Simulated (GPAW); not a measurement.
Entries from a set of simulations; values are calculated unless marked as measured.

```cif
data_ba2latao6
_symmetry_space_group_name_H-M 'R-3:H'
_symmetry_Int_Tables_number 148
_cell_length_a 6.2004
_cell_length_b 6.2004
_cell_length_c 14.9501
_cell_angle_alpha 90.000
_cell_angle_beta 90.000
_cell_angle_gamma 120.000
_cell_volume 497.75
loop_
_atom_site_label
_atom_site_type_symbol
_atom_site_symmetry_multiplicity
_atom_site_Wyckoff_symbol
_atom_site_fract_x
_atom_site_fract_y
_atom_site_fract_z
_atom_site_occupancy
Ta1 Ta 3 b 0.33333 0.66667 0.16667 1
La1 La 3 a 0.00000 0.00000 0.00000 1
Ba1 Ba 6 c 0.33333 0.66667 0.91899 1
O1 O 18 f 0.54116 0.96763 0.24443 1
_calc_subject 'Ba2LaTaO6 (R-3): the La L₃ absorption edge'
_calc_method 'X-ray absorption from dipole matrix elements to empty bands, plane-wave PAW LDA (and 1 further level or step)'
_calc_program 'GPAW 26.7.0'
_calc_settings_of_one_run 'absorber element La, edge L3, core hole FCH, cutoff 500 eV, 4×4×4 k-mesh, smearing width 0.02 eV, charge keyword 0 e, hole distance 6.136 Å, k mesh spectrum 4×4×4, empty bands 112, core width tabulated 3.41 eV'
_calc_cost '6 runs, 5.7 min in all on 4 MPI ranks of AMD EPYC 9R14 (Zen 4), shared host (the runs of this entry)'
_calc_notes 'Only the L₃ part is meant: spin–orbit coupling of the core level isn’t computed and the L₂ copy isn’t added. The script folds with a Gaussian, whereas the core hole’s own line is a Lorentzian, so the onset is too steep and the first peak too high. The holes are only 6.1 Å apart, so the shape is probably not converged with cell size; no larger cell was run here. The structure is a computed Materials Project entry and may be a hypothetical form.'
_calc_absorber_and_edge 'La L₃, atom 2 of the ground-state input (counted from 1)'
_calc_surroundings '6 O at 2.40 Å (octahedral, site symmetry -3)'
_calc_highest_intensity_below_24_ev '4.2 eV above the zero, height 2.14'
```

[Logs are printed without paths, hosts, clocks, repeated set-up lines and the standing remarks that a program may print on its own settings, such as how far it seeks lower states.]

[Hosts, paths, dates, database ids (printed as entryN), source tags and the programs' standing remarks are cut or masked in the printed files.]

[Lists of maxima count a maximum above −3 eV only where it reaches 4 % of the highest in the window and stands out from its surroundings by 2 % of it (1.5 % where it reaches 55 %); shoulders and weaker maxima are passed over, and of the rest the first, up to two pre-edge ones and the few strongest are named.]
